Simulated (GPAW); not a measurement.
# The S K excitation threshold of GeS (Pnma) under uniform strain

For each volume the threshold was computed as E(hole) − E(ground) plus the lowest empty eigenvalue of the hole cell (GPAW, PBE, 16-atom cell, total energies on 3×3×2 k points, the eigenvalue on 5×5×3, hole spin-paired). The values are raw, 17 eV above the value with the free atom's term for the hole's spin taken off; only their change is used. The threshold is the spectrum's zero, where absorption may be weak, not the visible edge.

| volume | ln(V/V₀) | threshold (eV) |
| --- | --- | --- |
| V × 0.94 | -0.06188 | 2483.536 |
| V × 0.97 | -0.03046 | 2483.473 |
| V × 1 | +0.00000 | 2483.371 |
| V × 1.03 | +0.02956 | ? |
| V × 1.06 | +0.05827 | 2483.177 |

**Question.** Fit a straight line in ln(V/V₀), give its slope, and predict the threshold at V × 1.03.

The means of the given rows are x̄ = -0.00852 and Ē = 2483.389 eV. Σ(x − x̄)(E − Ē) = -0.024 and Σ(x − x̄)² = 0.007862, so the slope is -3.05 eV, and the line passes the given rows within 0.017 eV. At x = +0.02956 it gives 2483.389 + (-3.05) × (+0.03808) = 2483.273 eV. The run gives 2483.272 eV, a miss of +0.001 eV over a total move of -0.359 eV. The slope is the clamped-ion volume deformation potential of the lowest empty level of the hole cell on this mesh (the hole may pull it below the band edge) against the S 1s level, with the hole's relaxation included: the threshold falls by 0.031 eV for 1 % of expansion. The charged cell's image error also scales with the cell's size and isn't taken out.

Wall times in the study that this comes from, which may hold more runs than are used here (GPAW, PBE, GeS, cutoff 430 eV), all on 4 MPI ranks of Arm Neoverse V2, shared host:

| run | atoms | k-mesh | spectrum's k-mesh | empty bands | core hole | wall time |
| --- | --- | --- | --- | --- | --- | --- |
| SCF | 8 | 3×7×6 | – | – | – | 30 s |
| core-level spectrum | 16 | 3×3×2 | 5×5×3 | 198 | FCH | 6.4 min |
| core-level spectrum | 16 | 3×3×2 | 5×5×3 | 186 | FCH | 5.7 min |
| core-level spectrum | 16 | 3×3×2 | 5×5×3 | 192 | FCH | 5.9 min |
| core-level spectrum | 16 | 3×3×2 | 5×5×3 | 204 | FCH | 6.7 min |
| core-level spectrum | 16 | 3×3×2 | 5×5×3 | 209 | FCH | 7.6 min |

[Hosts, paths, dates, database ids (printed as entryN), source tags and the programs' standing remarks are cut or masked in the printed files.]

[Lists of maxima count a maximum above −3 eV only where it reaches 4 % of the highest in the window and stands out from its surroundings by 2 % of it (1.5 % where it reaches 55 %); shoulders and weaker maxima are passed over, and of the rest the first, up to two pre-edge ones and the few strongest are named.]
